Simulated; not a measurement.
**FeAs2 (Lollingite): band gap by G0W0 on LDA**

Wanted: the fundamental gap of FeAs2 (Lollingite) with a many-body correction, and what it costs.

Method: LDA, then G0W0 on it, plane waves, PAW.

**Experimental background.**

- Gap 0.2 eV: transport gap from activated resistivity above 200 K, current along a; electrical resistivity, Arrhenius fit; bulk crystal (single crystal grown by chemical vapor transport) (“Huge Thermoelectric Power Factor: FeSb2 versus FeAs2 and RuSb2”, 2009, arxiv:0910.0784).

Report form: the programs' logs are mostly left out.

In doubt: one-shot GW on d or f shells is unsure (step 3), so the values of those runs are not to be relied on.

### 1. Set-up

The structure is orthorhombic, space group Pnnm (No. 58). The conventional cell has a = 5.301 Å, b = 5.986 Å, c = 2.882 Å, α = 90.00°, β = 90.00°, γ = 90.00°. Nearest to Fe lie 6 As at 2.36 to 2.39 Å. As has 3 Fe at 2.36 to 2.39 Å and 1 As at 2.49 Å nearest. Farther neighbours are not listed.

The cell and positions come from the Crystallography Open Database and are kept as given unless a step says otherwise. The default PAW set here is soft_2. Its files were made with PBE.

### 2. Bands along the symmetry lines

The cheap functional maps the bands first; the places of the edges decide which points the dearer methods must see.

This step: DFT, LDA, plane waves, PAW.

File input.yaml:

```yaml
crystal:
  lattice:
    - [5.3012, 0.0, 0.0]
    - [0.0, 5.9858, 0.0]
    - [0.0, 0.0, 2.8822]
  atoms:
    - { symbol: Fe, position: [0.0, 0.0, 0.0] }
    - { symbol: Fe, position: [0.5, 0.5, 0.5] }
    - { symbol: As, position: [0.1763, 0.3624, 0.0] }
    - { symbol: As, position: [0.8237, 0.6376, 0.0] }
    - { symbol: As, position: [0.6763, 0.1376, 0.5] }
    - { symbol: As, position: [0.3237, 0.8624, 0.5] }
kpoints:
  mp_grid: { grid: [4, 4, 8] }
  band_path:
    path:
      - [[0.0, 0.0, 0.0], [0.5, 0.0, 0.0], [0.5, 0.5, 0.0], [0.0, 0.5, 0.0], [0.0, 0.0, 0.0], [0.0, 0.0, 0.5], [0.5, 0.0, 0.5], [0.5, 0.5, 0.5], [0.0, 0.5, 0.5], [0.0, 0.0, 0.5]]
      - [[0.5, 0.0, 0.0], [0.5, 0.0, 0.5]]
      - [[0.0, 0.5, 0.0], [0.0, 0.5, 0.5]]
      - [[0.5, 0.5, 0.0], [0.5, 0.5, 0.5]]
    npoints: 10
hamiltonian:
  xc: lda
scf:
  occupations: { method: fermi_dirac, width: 0.02 }
  n_extra_bands: 6
output:
  eigenvalues: true
  write_density: true
  write_potential: true
  elf: true
  volumetric_format: npy
```

Started as:

```console
$ dft run input.yaml --threads 3 --pin off --max-ram 92160MiB --backend cuda --events-out ev --progress --plain --runs-dir out --devices 1 --max-vram 13GiB  # rebuilt from the run's record
```

It took 11 s on 1 × NVIDIA H100 80GB HBM3 (shared by 6 runs) with 3 threads of AMD EPYC 7R13 (Zen 3), shared host; peak memory 0.97 GiB; 8.6 s of CPU time.

This step gave:

```
filled bands         : 46
gap                  : 0.2385 eV
valence top at       : k = (0.000, 0.500, 0.200)
conduction bottom at : k = (0.000, 0.000, 0.300)
least direct gap     : 0.4331 eV
```

The gap is indirect, with the least direct gap 0.19 eV higher.

The electronic bands at the labelled points (eV, zero at the top of the highest nominally filled band):

| point | band 43 | band 44 | band 45 | band 46 | band 47 | band 48 | band 49 | band 50 |
| --- | --- | --- | --- | --- | --- | --- | --- | --- |
| Γ | -0.56 | -0.21 | -0.15 | -0.07 | 1.60 | 2.46 | 4.19 | 4.70 |
| halfway | -0.59 | -0.32 | -0.18 | -0.10 | 1.89 | 2.96 | 3.43 | 4.09 |
| X | -0.59 | -0.59 | -0.16 | -0.16 | 3.16 | 3.16 | 3.59 | 3.59 |
| halfway | -0.93 | -0.93 | -0.14 | -0.14 | 2.05 | 2.05 | 4.34 | 4.34 |
| S | -1.03 | -1.03 | -0.11 | -0.11 | 1.32 | 1.32 | 4.33 | 4.33 |
| halfway | -0.62 | -0.62 | -0.15 | -0.15 | 1.76 | 1.76 | 3.92 | 3.92 |
| Y | -0.24 | -0.24 | -0.20 | -0.20 | 2.39 | 2.39 | 2.91 | 2.91 |
| halfway | -0.53 | -0.23 | -0.18 | -0.14 | 1.72 | 2.65 | 2.79 | 3.85 |
| Γ | -0.56 | -0.21 | -0.15 | -0.07 | 1.60 | 2.46 | 4.19 | 4.70 |
| halfway | -0.70 | -0.63 | -0.60 | -0.41 | 0.25 | 1.00 | 1.63 | 2.39 |
| Z | -0.92 | -0.92 | -0.32 | -0.32 | 0.53 | 0.53 | 1.85 | 1.85 |
| halfway | -1.07 | -1.07 | -0.37 | -0.37 | 0.65 | 0.65 | 1.76 | 1.76 |
| U | -0.91 | -0.91 | -0.45 | -0.45 | 0.80 | 0.80 | 1.76 | 1.76 |
| halfway | -0.77 | -0.77 | -0.25 | -0.25 | 0.73 | 0.73 | 1.94 | 1.94 |
| R | -0.80 | -0.80 | -0.03 | -0.03 | 0.56 | 0.56 | 2.43 | 2.43 |
| halfway | -0.82 | -0.82 | -0.48 | -0.48 | 0.54 | 0.54 | 1.71 | 1.71 |
| T | -0.94 | -0.94 | -0.39 | -0.39 | 0.50 | 0.50 | 0.85 | 0.85 |
| halfway | -1.07 | -1.07 | -0.50 | -0.50 | 0.54 | 0.54 | 1.40 | 1.40 |
| Z | -0.92 | -0.92 | -0.32 | -0.32 | 0.53 | 0.53 | 1.85 | 1.85 |
| jump to X | -0.59 | -0.59 | -0.16 | -0.16 | 3.16 | 3.16 | 3.59 | 3.59 |
| halfway | -0.76 | -0.76 | -0.45 | -0.45 | 1.46 | 1.46 | 1.93 | 1.93 |
| U | -0.91 | -0.91 | -0.45 | -0.45 | 0.80 | 0.80 | 1.76 | 1.76 |
| jump to Y | -0.24 | -0.24 | -0.20 | -0.20 | 2.39 | 2.39 | 2.91 | 2.91 |
| halfway | -1.02 | -1.02 | -0.03 | -0.03 | 0.76 | 0.76 | 2.31 | 2.31 |
| T | -0.94 | -0.94 | -0.39 | -0.39 | 0.50 | 0.50 | 0.85 | 0.85 |
| jump to S | -1.03 | -1.03 | -0.11 | -0.11 | 1.32 | 1.32 | 4.33 | 4.33 |

Electrostatic potential energy in the ab plane at fractional z = 0.000, with atoms of Fe and As within 0.2 Å of it. With pseudopotentials it is smooth inside the atoms' cores, unlike the true potential.

Values in eV, 16 rows by 15 columns, each cell a mean:
```
-29 -26  -4  13  15  16  16  17  17  18  17  16   9 -15 -29
-17  -7   8  14  15  15  15  16  17  18  17  16  13   2 -14
  9  12  15  16  15  15  15  17  17  17  15  12  10   9   8
 13  16  17  17  16  16  16  17  17  15   8   0  -1   0   5
  9  16  17  18  17  17  18  18  17  12  -1   6  17  11  -2
  6  15  17  17  18  18  18  17  16  10  -3  16  22  20   0
  8  13  14  14  16  17  17  16  16  12  -2   8  18  12  -2
 10   6   1   2   8  14  16  16  16  14   7  -2  -3  -3   3
  4  -2   6   5  -3   8  14  16  16  16  15  12  10  11  12
 -1   9  22  21   5   2  14  16  17  18  17  17  16  16  13
  0   7  21  20   3   2  14  17  18  18  18  18  18  17  14
  7  -1   4   3  -2   9  15  17  17  17  17  17  17  17  15
 11   7   4   4   9  15  17  17  16  15  15  16  16  16  14
 -4   3  11  14  16  17  17  17  16  15  14  15  14  10   0
-27 -20   2  15  17  18  18  17  16  15  15  15  10  -8 -25
-29 -27  -8  13  17  17  17  17  17  17  16  15   6 -20 -29
```
Columns run along a (5.3 Å; values clipped at the 3rd and 97th percentile), rows up along b (6.0 Å). Atoms in or near the plane, at fractional coordinates: Fe at (0.00, 0.00), As at (0.18, 0.36), As at (0.82, 0.64).

ELF in the ab plane at fractional z = 0.000, with atoms of Fe and As within 0.2 Å of it. It is the smooth field of the valence electrons, not physical close to the nuclei.

Values, 16 rows by 15 columns, each cell a mean:
```
0.73 0.48 0.20 0.27 0.42 0.34 0.19 0.10 0.07 0.11 0.21 0.25 0.20 0.34 0.61
0.35 0.27 0.20 0.37 0.47 0.37 0.22 0.11 0.06 0.07 0.19 0.33 0.30 0.21 0.24
0.24 0.21 0.26 0.36 0.38 0.30 0.19 0.10 0.07 0.12 0.35 0.56 0.63 0.53 0.34
0.50 0.28 0.20 0.21 0.21 0.18 0.14 0.11 0.13 0.28 0.51 0.63 0.66 0.71 0.68
0.58 0.30 0.11 0.08 0.10 0.12 0.12 0.15 0.25 0.46 0.58 0.46 0.34 0.45 0.66
0.59 0.34 0.13 0.09 0.11 0.14 0.16 0.21 0.36 0.57 0.59 0.31 0.24 0.26 0.56
0.66 0.51 0.36 0.31 0.31 0.28 0.26 0.29 0.40 0.60 0.64 0.44 0.27 0.36 0.61
0.75 0.65 0.57 0.55 0.57 0.52 0.39 0.35 0.39 0.52 0.62 0.60 0.56 0.60 0.70
0.70 0.59 0.44 0.46 0.61 0.64 0.50 0.35 0.31 0.34 0.43 0.45 0.45 0.52 0.67
0.63 0.42 0.23 0.23 0.48 0.64 0.51 0.31 0.22 0.19 0.18 0.16 0.17 0.27 0.52
0.64 0.48 0.26 0.26 0.48 0.58 0.43 0.24 0.15 0.12 0.10 0.07 0.07 0.16 0.45
0.66 0.68 0.57 0.54 0.59 0.48 0.27 0.14 0.12 0.13 0.15 0.14 0.13 0.19 0.41
0.44 0.61 0.70 0.67 0.55 0.31 0.12 0.08 0.12 0.20 0.28 0.31 0.27 0.24 0.28
0.22 0.23 0.38 0.48 0.37 0.15 0.06 0.07 0.14 0.27 0.40 0.44 0.32 0.20 0.23
0.53 0.34 0.21 0.24 0.24 0.13 0.07 0.07 0.14 0.28 0.43 0.42 0.23 0.23 0.49
0.84 0.59 0.27 0.21 0.30 0.22 0.12 0.08 0.11 0.21 0.34 0.32 0.19 0.36 0.73
```
Columns run along a (5.3 Å), rows up along b (6.0 Å). Atoms in or near the plane, at fractional coordinates: Fe at (0.00, 0.00), As at (0.18, 0.36), As at (0.82, 0.64).

### 3. The quasiparticle correction

Now the one-shot GW correction: screening in the RPA, then the self-energy of the levels asked for.

This step: G0W0 on LDA, plane waves, PAW.

input.yaml, the sections that differ from step 2:

```yaml
kpoints:
  mp_grid: { grid: [4, 4, 6] }
scf:
  occupations: { method: fixed }
gw:
  n_empty_bands: 724
  ecut_chi: 230.0
  qp_bands: [v2, c2]
  qp_kpoints: band_edges
  screening: { model: contour_deformation }
# crystal, hamiltonian: as in step 2
# output: removed
```

Run time: 4.8 min. Hardware: 1 × NVIDIA H100 80GB HBM3 (shared by 6 runs) with 3 threads; peak memory 5.4 GiB.

Numbers from this step:

```yaml
bands_summed: 770
rpa_eps_infinity_on_this_mesh_eigenvalues: 25.89, 28.44, 41.29
plane_waves_in_the_screening_matrix: 757
q_points_in_the_mesh: 96
g0w0_gap_on_the_mesh: 0.3436 eV
k_of_the_valence_top: 0, 0, 0
k_of_the_conduction_bottom: 0, 0, 0.1667
starting_gap_on_the_mesh: 0.2540 eV
z_at_the_valence_top: 0.6078
z_at_the_conduction_bottom: 0.6760
least_direct_g0w0_gap_on_the_computed_points: 0.5977 eV
```

The gap on the mesh goes from 0.25 eV to 0.34 eV, a correction of +0.09 eV, though a band edge has moved to another state.

Limits: finite bands, cutoff and mesh; mesh may overstate the screening; no spin polarisation; d states lean on the start; no spin-orbit coupling; coarse k mesh. v1 is the top filled band, c1 the lowest empty one. Levels before and after the correction, in eV, zero at the valence-band top of each column:

|  | conduction bottom | valence top |
| --- | --- | --- |
| Kohn-Sham | 0.25 | 0.00 |
| G0W0 | 0.34 | 0.00 |

|  | level | occupation | energy (eV) |
| --- | --- | --- | --- |
| Kohn-Sham | Γ v2 | 2 | -0.158 |
| Kohn-Sham | Γ v1 | 2 | -0.077 |
| Kohn-Sham | Γ c1 | 0 | 1.595 |
| Kohn-Sham | Γ c2 | 0 | 2.463 |
| Kohn-Sham | (0 0 0.167) v2 | 2 | -0.351 |
| Kohn-Sham | (0 0 0.167) v1 | 2 | -0.307 |
| Kohn-Sham | (0 0 0.167) c1 | 0 | 0.536 |
| Kohn-Sham | (0 0 0.167) c2 | 0 | 1.664 |
| G0W0 | Γ v2 | 2 | -0.090 |
| G0W0 | Γ v1 | 2 | 0.000 |
| G0W0 | Γ c1 | 0 | 1.733 |
| G0W0 | Γ c2 | 0 | 1.835 |
| G0W0 | (0 0 0.167) v2 | 2 | -0.321 |
| G0W0 | (0 0 0.167) v1 | 2 | -0.280 |
| G0W0 | (0 0 0.167) c1 | 0 | 0.344 |
| G0W0 | (0 0 0.167) c2 | 0 | 1.735 |

The parts of the quasiparticle energy at the two band edges (eV; QP = start + Σx + Σc − Vxc):

| run | edge | start | Σx | Σc | Vxc | Z | QP |
| --- | --- | --- | --- | --- | --- | --- | --- |
| G0W0 | valence top | 14.16 | -35.29 | 5.55 | -30.54 | 0.61 | 14.95 |
| G0W0 | conduction bottom | 14.78 | -20.23 | -2.89 | -23.63 | 0.68 | 15.30 |

 Where G0W0 reorders the edges (G0W0), the two states listed lie further apart at the start than the starting gap.

### 4. What spin-orbit coupling does to the gap

The many-body steps leave out spin-orbit coupling, so its effect is taken from a two-component run, with twice the bands.

This step: DFT, LDA with spin-orbit coupling, plane waves, PAW.

input.yaml, the sections that differ from step 3:

```yaml
kpoints:
  mp_grid: { grid: [4, 4, 8] }
  band_path:
    path:
      - [0.0, 0.0, 0.0]
      - [0.5, 0.0, 0.0]
      - [0.5, 0.5, 0.0]
      - [0.0, 0.5, 0.0]
      - [0.0, 0.0, 0.5]
      - [0.5, 0.0, 0.5]
      - [0.5, 0.5, 0.5]
      - [0.0, 0.5, 0.5]
      - [0.0, 0.5, 0.2]
      - [0.0, 0.0, 0.3]
      - [0.0, 0.25, 0.25]
    npoints: 1
scf:
  occupations: { method: fermi_dirac, width: 0.02 }
  n_extra_bands: 12
magnetization:
  noncollinear: true
  spin_orbit: true
output:
  eigenvalues: true
  write_density: true
  write_potential: true
  elf: true
  volumetric_format: npy
# crystal, hamiltonian: as in step 3
# gw: removed
```

It took 14 s on 1 × NVIDIA H100 80GB HBM3 (shared by 6 runs) with 3 threads; peak memory 1.3 GiB.

Numbers from this step:

| Quantity | Value |
| --- | --- |
| gap | 0.2263 eV |
| valence top at | k = (0.000, 0.500, 0.200) |
| conduction bottom at | k = (0.000, 0.000, 0.300) |
| least direct gap | 0.4334 eV |

The gap stands −0.01 eV against LDA.

With spin-orbit coupling the LDA gap goes from 0.238 eV to 0.226 eV, a change of −0.012 eV, read at the same corners and edge points and on the mesh. Added to the G0W0 gap, 0.344 eV, it gives 0.331 eV.

### 5. Outcome

| Property | Result |
| --- | --- |
| LDA gap | 0.24 eV, indirect |
| G0W0 gap on the mesh | 0.34 eV, from k = Γ to k = (0.000, 0.000, 0.167) |
| with the spin-orbit change | 0.33 eV |
| GW settings | 4×4×6 mesh, 724 empty bands, screening to 230 eV |
| known limits | not at the basis limit; mesh may overstate the screening; no spin polarisation; d states lean on the start; coarse k mesh |

**Reading.** G0W0 changes the gap by +0.09 eV, from 0.25 eV to 0.34 eV on the mesh. The two states that bound the G0W0 gap shift by +0.79 and +0.52 eV on the run's own scale. G0W0 reorders the edges: its gap runs from Γ to (0.000, 0.000, 0.167), states that lie 0.61 eV apart in LDA. Like for like they move by −0.27 eV; the correction varies over the zone, so a rigid shift is only rough here. Z is 0.61 and 0.68 at the edges, low enough that weight is lost to satellites. The GW step took 4.8 min, about 27 times the 11 s of the LDA step. The run is at finite bands, cutoff and mesh; with a second rung (382 bands and 138 eV gave 0.36 eV, 770 bands and 230 eV 0.34 eV), a line in one over the bands estimates the limit at 0.33 eV on this mesh. Against experiment, by G0W0@LDA with the spin-orbit change: the gap of 0.33 eV lies +0.13 eV from the measured 0.2 eV (transport, 2009). The step to the limit would move the fundamental gap by −0.02 eV. The calculation has static nuclei and no excitons; a measured gap holds zero-point and thermal motion, which mostly lowers it. The 4×4×6 mesh is coarse for this cell (its supercell is 17 Å along the shortest edge). The RPA ε∞ on it, from the LDA start, is 25.89, 28.44 and 41.29; such meshes misread the long-range screening, most where the gap is narrow. The RPA ε∞ on this mesh reaches over 25; with a narrow direct gap a coarse mesh can overstate it, and the correction is then too small. The runs have no spin polarisation. For a closed low-spin shell that is the natural state; where a d or f shell is open it is a constraint, and the gap is then not the crystal's own. With d states at the gap, one-shot GW leans hard on its start.

[Paths, hosts, dates, memory and timing lines, banners, echoed tables and standing remarks are left out of the program output.]

[Logs are printed without paths, hosts, clocks, repeated set-up lines and the standing remarks that a program may print on its own settings, such as how far it seeks lower states.]

[Runs of the session that timed out or met a known fault of the program may be left out.]

[Cells called generated may have been cut or substituted from an entry of the Crystallography Open Database or the Materials Project.]

[Hosts, paths, dates, database ids (printed as entryN), source tags and the programs' standing remarks are cut or masked in the printed files.]
